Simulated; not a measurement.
# K2TiF6 (P-3m1): the host for defect calculations

Before any defect goes in: K2TiF6 (P-3m1) at rest, and how it screens a charge.

Main program and level: unnamed code; plane-wave PAW DFT, PBEsol; relaxation of the host's cell and atoms; PAW set soft_1, in the first sound run; inputs show where later runs differ.

Most raw output is cut from this account.

**1. Starting point**

The structure is trigonal, space group P-3m1 (No. 164). The conventional cell has a = 5.685 Å, b = 5.685 Å, c = 4.590 Å, α = 90.00°, β = 90.00°, γ = 120.00°. Nearest to K lie 12 F at 2.76 to 2.98 Å. Ti has 6 F at 1.88 Å nearest. F has 1 Ti at 1.88 Å and 4 K at 2.76 to 2.98 Å nearest. Farther neighbours and most contacts between anions are not listed.

**2. Host cell relaxation**

Lattice and positions are set free, within the symmetry that the program keeps.

Input file cell/input.yaml:

```yaml
crystal:
  lattice:
    - [5.6850566, 0.0, 0.0]
    - [-2.8425283, 4.9234034, 0.0]
    - [0.0, 0.0, 4.5901625]
  atoms:
    - { symbol: K, position: [0.33333333, 0.66666667, 0.69778717] }
    - { symbol: K, position: [0.66666667, 0.33333333, 0.30221283] }
    - { symbol: Ti, position: [0.0, 0.0, 0.0] }
    - { symbol: F, position: [0.31684026, 0.15842013, 0.77230011] }
    - { symbol: F, position: [0.84157987, 0.15842013, 0.77230011] }
    - { symbol: F, position: [0.84157987, 0.68315974, 0.77230011] }
    - { symbol: F, position: [0.15842013, 0.31684026, 0.22769989] }
    - { symbol: F, position: [0.68315974, 0.84157987, 0.22769989] }
    - { symbol: F, position: [0.15842013, 0.84157987, 0.22769989] }
basis:
  ecutwfc: 420
  xc_grid: 2
hamiltonian:
  xc: pbesol
  pseudopotentials: { kind: paw, paw: { folder: soft_1 }, xc_functional: pbe }
kpoints:
  mp_grid: { grid: [6, 6, 6] }
scf:
  occupations: { method: fixed }
  max_iter: 100
relax:
  f_tol: 0.005
  max_steps: 60
  cell: {}
output:
  forces: true
  stress: true
checkpoint:
  write: "../cell.run"
  compress: false
  write_wavefunctions: false
  write_every: 100000
```

The run is started by

```sh
dft run input.yaml --threads 8 --pin off --max-ram 17899MiB --backend cpu --events-out ev --progress --plain --runs-dir out
```

Run time: 10 s. Hardware: 8 threads of Arm Neoverse V2, shared host; peak memory 0.68 GiB; 73 s of CPU time.

Relaxation path:

```tsv
step	energy less that of the first step (eV)	largest force component (eV/Å)	pressure (GPa)	volume (Å³)
1	0.0000	0.1268	0.00	128.48
2	0.0008	0.0199	-0.32	131.75
3	-0.0026	0.0112	-0.08	130.79
4	-0.0030	0.0191	0.14	130.57
5	-0.0027	0.0066	-0.02	130.74
6	-0.0029	0.0022	0.00	130.70
7	-0.0084	0.0021	0.08	130.70
8	-0.0079	0.0003	0.01	131.02
9*	-0.0085	0.0003	0.02	131.02
```

Relaxation steps marked * repeat the geometry before them on a plane-wave basis chosen anew for their cell, so energy and pressure can jump there. The log counts 2 steps on a newly chosen plane-wave basis, not all of them marked here; energy and pressure can jump at such steps. Relaxation step 4 was tried and not accepted.

Forces are held to the 12 operations that the run works with; a distortion that breaks them can't arise in this run.

```tsv
conventional cell, symmetrised	before	after	change
a (Å)	5.685	5.712	+0.5 %
b (Å)	5.685	5.712	+0.5 %
c (Å)	4.590	4.637	+1.0 %
volume (Å³/atom)	14.28	14.56	+2.0 %
```

The atoms that moved most (Å, as changes of fractional coordinates times the final cell):

```tsv
atom	dx	dy	dz	length
F9	-0.011	0.006	-0.011	0.017
F8	0.011	0.006	-0.011	0.017
F7	0.000	-0.013	-0.011	0.017
F4	-0.011	-0.006	0.011	0.017
F6	0.000	0.013	0.011	0.017
F5	0.011	-0.006	0.011	0.017
K2	0.000	0.000	-0.008	0.008
K1	0.000	0.000	0.008	0.008
```

This step gave:

| Item | Value |
| --- | --- |
| pressure | 0.01650 GPa |

The relaxation ends with a largest force component of 2.6e-4 eV/Å and a pressure of 0.02 GPa.

**3. Dielectric tensors of the host**

The response to a uniform electric field gives the electronic dielectric tensor.

This step: plane-wave PAW DFPT, PBEsol; dielectric tensors, Born charges and zone-centre modes of the host; PAW set soft_1.

Input file eps/input.yaml:

```yaml
crystal:
  lattice:
    - [5.7116458724, 0.0, 0.0]
    - [-2.8558229362, 4.9464304229, 0.0]
    - [0.0, 0.0, 4.63739751]
  atoms:
    - { symbol: K, position: [0.3333333333, 0.6666666667, 0.6995893734] }
    - { symbol: K, position: [0.6666666667, 0.3333333333, 0.3004106266] }
    - { symbol: Ti, position: [0.0, 0.0, 0.0] }
    - { symbol: F, position: [0.3142817196, 0.1571408598, 0.7747451467] }
    - { symbol: F, position: [0.8428591402, 0.1571408598, 0.7747451467] }
    - { symbol: F, position: [0.8428591402, 0.6857182804, 0.7747451467] }
    - { symbol: F, position: [0.1571408598, 0.3142817196, 0.2252548533] }
    - { symbol: F, position: [0.6857182804, 0.8428591402, 0.2252548533] }
    - { symbol: F, position: [0.1571408598, 0.8428591402, 0.2252548533] }
basis:
  ecutwfc: 420
hamiltonian:
  xc: pbesol
  pseudopotentials: { kind: paw, paw: { folder: soft_1 }, xc_functional: pbe }
kpoints:
  mp_grid: { grid: [5, 5, 5] }
scf:
  occupations: { method: fixed }
  max_iter: 100
phonons:
  method: dfpt
  dielectric: true
  rigid_motions: translations
```

Elapsed: 55 s, on 8 threads; peak memory 1.8 GiB.

Electronic dielectric tensor:

```
2.35 0.00 0.00
0.00 2.35 0.00
0.00 0.00 2.30
```

Static dielectric tensor:

```
 9.47  0.00  0.00
 0.00  9.47  0.00
 0.00  0.00 10.72
```

The principal values of the electronic dielectric tensor are 2.30, 2.35 and 2.35. The principal values of the static dielectric tensor are 9.47, 9.47 and 10.72.

**4. Defect free supercell relaxed in its symmetry**

This cell, the one that will hold the defects, is built from the relaxed host. Its coarser k-points can move the atoms a little, so it is relaxed from the symmetric sites, as the reference for the test of stability.

This step: plane-wave PAW DFT, PBEsol; relaxation of the defect-free supercell in its symmetry; PAW set soft_1.

System of this step: K2TiF6 (P-3m1). It takes space group P-3m1 (No. 164, trigonal). The conventional cell has a = 5.712 Å, b = 5.712 Å, c = 4.637 Å, α = 90.00°, β = 90.00°, γ = 120.00°. Nearest to K lie 12 F at 2.81 to 3.00 Å. Nearest to Ti lie 6 F at 1.87 Å. Nearest to F lie 1 Ti at 1.87 Å and 4 K at 2.81 to 3.00 Å. Nearest to F lie 1 Ti at 1.87 Å and 4 K at 2.81 to 3.00 Å. Farther neighbours and most contacts between anions are not listed.

Input file pristine.symmetric/input.yaml:

```yaml
crystal:
  lattice:
    - [-8.5674688086, 4.9464304229, 4.63739751]
    - [8.5674688086, -4.9464304229, 4.63739751]
    - [2.8558229362, 4.9464304229, -4.63739751]
  atoms:
    - { symbol: K, position: [0.18312802, 0.0164613534, 0.5] }
    - { symbol: K, position: [0.18312802, 0.5164613534, 0.0] }
    - { symbol: K, position: [0.68312802, 0.0164613534, 0.0] }
    - { symbol: K, position: [0.68312802, 0.5164613534, 0.5] }
    - { symbol: K, position: [0.31687198, 0.4835386466, 0.5] }
    - { symbol: K, position: [0.31687198, 0.9835386466, 0.0] }
    - { symbol: K, position: [0.81687198, 0.4835386466, 0.0] }
    - { symbol: K, position: [0.81687198, 0.9835386466, 0.5] }
[... 24 atom lines left out ...]
    - { symbol: F, position: [0.0340569967, 0.1911978565, 0.0] }
    - { symbol: F, position: [0.0340569967, 0.6911978565, 0.5] }
    - { symbol: F, position: [0.5340569967, 0.1911978565, 0.5] }
    - { symbol: F, position: [0.5340569967, 0.6911978565, 0.0] }
basis:
  ecutwfc: 420
  xc_grid: 2
hamiltonian:
  xc: pbesol
  pseudopotentials: { kind: paw, paw: { folder: soft_1 }, xc_functional: pbe }
kpoints:
  mp_grid: { grid: [1, 1, 1] }
scf:
  occupations: { method: fermi_dirac, width: 0.01 }
  max_iter: 100
  lower_state_search: "off"
output:
  forces: true
relax:
  f_tol: 0.015
  max_steps: 60
  escape_saddle: false
checkpoint:
  write: "../pristine.symmetric.run"
  compress: false
  write_wavefunctions: false
  write_every: 100000
```

It took 1.7 s on 8 threads; peak memory 0.73 GiB; 11 s of CPU time.

No atom moved by 0.005 Å in the relaxation.

**5. Defect free supercell relaxed from displaced atoms**

This step: plane-wave PAW DFT, PBEsol; relaxation of the defect-free supercell from random displacements, a test of the host's stability; PAW set soft_1.

pristine.rattled/input.yaml, as its differences from pristine.symmetric/input.yaml of step 4:

```diff
@@ -58,6 +58,6 @@
   f_tol: 0.015
-  max_steps: 60
-  escape_saddle: false
+  max_steps: 120
+  random_displacement: { amplitude: 0.06, seed: 9235 }
 checkpoint:
-  write: "../pristine.symmetric.run"
+  write: "../pristine.rattled.run"
   compress: false
```

Wall time 6.2 s (8 threads); peak memory 0.73 GiB.

Step by step:

```tsv
step	energy less that of the first step (eV)	largest force component (eV/Å)
1	0.0000	1.9018
2	-0.2914	0.9811
3	-0.4804	0.0225
4	-0.4805	0.0223
5	-0.4827	0.0151
6	-0.4833	0.0065
```

The atoms that moved most (Å, from the sites as typed, ahead of the random displacement, the mean shift of all atoms taken out):

```tsv
atom	dx	dy	dz	length
F20	0.007	-0.002	-0.012	0.014
F34	-0.007	0.002	0.012	0.014
F35	-0.007	0.003	0.012	0.014
F17	0.007	-0.002	-0.011	0.014
F33	-0.008	0.002	0.008	0.011
F19	0.008	-0.002	-0.008	0.011
F16	0.007	-0.003	0.008	0.011
F18	0.007	-0.002	-0.008	0.011
```

The relaxed structure:

```xyz
36
Lattice="-8.5675 4.9464 4.6374 8.5675 -4.9464 4.6374 2.8558 4.9464 -4.6374" Properties=species:S:1:pos:R:3 pbc="T T T"
K    -0.0072    3.3040   -1.4052
K     2.8489   -1.6427    3.2322
K    -5.7187    3.3036    3.2327
K    -0.0070    3.3031    3.2306
K     2.8456    1.6562    1.3789
K     5.7022   -3.2896    6.0177
K    -2.8655    1.6566    6.0173
K     2.8456    1.6571    6.0165
Ti   -0.0093    0.0067   -0.0151
Ti    5.7039    0.0071   -0.0113
Ti   -2.8647    4.9534   -0.0114
Ti   -0.0083    0.0066    4.6228
F    -1.5126    5.7279   -1.0508
F     1.3441    0.7809    3.5838
F    -7.2240    5.7271    3.5833
F    -1.5108    5.7274    3.5873
F    -1.3477    0.7821    3.5683
F     4.3633    0.7819    3.5716
F    -4.2031    5.7290    3.5719
F    -1.3483    0.7819    8.2049
F     2.8492    3.3947   -1.0539
F     5.7051   -1.5519    3.5879
F    -2.8615    3.3949    3.5873
F     2.8486    3.3945    3.5838
F    -0.0119    1.5656    1.0232
F     5.7024    1.5657    1.0273
F    -2.8667    6.5120    1.0275
F    -0.0104    1.5651    5.6615
F     4.3510   -0.7670    1.0275
F    10.0616   -0.7675    1.0240
F     1.4952    4.1785    1.0242
F     4.3504   -0.7668    5.6653
F     1.3303   -0.7681    1.0394
F     7.0426   -0.7688    1.0436
F    -1.5250    4.1788    1.0431
F     1.3310   -0.7692    5.6767
```

The relaxation ends 13 meV an atom lower than the displaced start, with a largest force component of 0.0065 eV/Å.

**6. Host on a dense mesh**

This step: plane-wave PAW DFT, PBEsol; single point of the defect-free host, a test of the k-point sampling; PAW set soft_1.

System of this step: K2TiF6 (P-3m1). The structure is trigonal, space group P-3m1 (No. 164). Conventional cell: a = 5.712 Å, b = 5.712 Å, c = 4.637 Å, α = 90.00°, β = 90.00°, γ = 120.00°. Nearest to K lie 12 F at 2.81 to 3.00 Å. Nearest to Ti lie 6 F at 1.87 Å. Nearest to F lie 1 Ti at 1.87 Å and 4 K at 2.81 to 3.00 Å. Farther neighbours and most contacts between anions are not listed.

dense/input.yaml, as its differences from eps/input.yaml of step 3:

```diff
@@ -17,2 +17,3 @@
   ecutwfc: 420
+  xc_grid: 2
 hamiltonian:
@@ -21,9 +22,11 @@
 kpoints:
-  mp_grid: { grid: [5, 5, 5] }
+  mp_grid: { grid: [6, 6, 6] }
 scf:
-  occupations: { method: fixed }
+  occupations: { method: fermi_dirac, width: 0.01 }
   max_iter: 100
-phonons:
-  method: dfpt
-  dielectric: true
-  rigid_motions: translations
+  lower_state_search: "off"
+checkpoint:
+  write: "../dense.run"
+  compress: false
+  write_wavefunctions: false
+  write_every: 100000
```

Run time: 1.4 s. Hardware: 8 threads; peak memory 0.64 GiB; 9.7 s of CPU time.

**7. Defect free supercell at the zone centre**

The supercell is run at the zone centre, to see how far that sampling misses the dense mesh.

System of this step: K2TiF6 (P-3m1). Symmetry: P-3m1, No. 164, trigonal system. Conventional cell: a = 5.712 Å, b = 5.712 Å, c = 4.637 Å, α = 90.00°, β = 90.00°, γ = 120.00°. K has 12 F at 2.81 to 3.00 Å nearest. Ti has 6 F at 1.87 Å nearest. F has 1 Ti at 1.87 Å and 4 K at 2.81 to 3.00 Å nearest. F has 1 Ti at 1.87 Å and 4 K at 2.81 to 3.00 Å nearest. Farther neighbours and most contacts between anions are not listed.

pristine.sampling_gamma/input.yaml, as its differences from pristine.rattled/input.yaml of step 5:

```diff
@@ -54,10 +54,4 @@
   lower_state_search: "off"
-output:
-  forces: true
-relax:
-  f_tol: 0.015
-  max_steps: 120
-  random_displacement: { amplitude: 0.06, seed: 9235 }
 checkpoint:
-  write: "../pristine.rattled.run"
+  write: "../pristine.sampling_gamma.run"
   compress: false
```

Wall time 1.2 s (8 threads); peak memory 0.72 GiB; 7.7 s of CPU time.

**8. Outcome**

- primitive cell vectors, lengths: 5.712, 5.712, 4.637 Å
- electronic dielectric constant: principal values (2.30, 2.35, 2.35)
- static dielectric constant: principal values (9.47, 9.47, 10.72)
- gap on the k-mesh of the response run (PBEsol): 5.02 eV
- supercell relaxed in its symmetry less the displaced and relaxed one: 0.001 eV
- energy an atom at the zone centre alone less that on the dense mesh: 0.003 eV

In words: Step 5: The energy fell by 0.483 eV from the randomly displaced start; against the sites as typed, F20 ends farthest off, by 0.01 Å, once the mean shift is taken out. The displaced cell ends within 0.01 eV of the symmetric one relaxed in its symmetry, so no lower structure shows in this supercell. The k-mesh can miss the band edges, so this gap is an upper bound at this level. All at zero temperature.

[Logs are printed without paths, hosts, clocks, repeated set-up lines and the standing remarks that a program may print on its own settings, such as how far it seeks lower states.]

[Hosts, paths, dates, database ids (printed as entryN), source tags and the programs' standing remarks are cut or masked in the printed files.]

[Runs of the host that timed out are not shown.]

[For some hosts the program warned that the k-mesh of the response run may be too coarse for force constants and the static dielectric constant; such warnings are not always shown.]
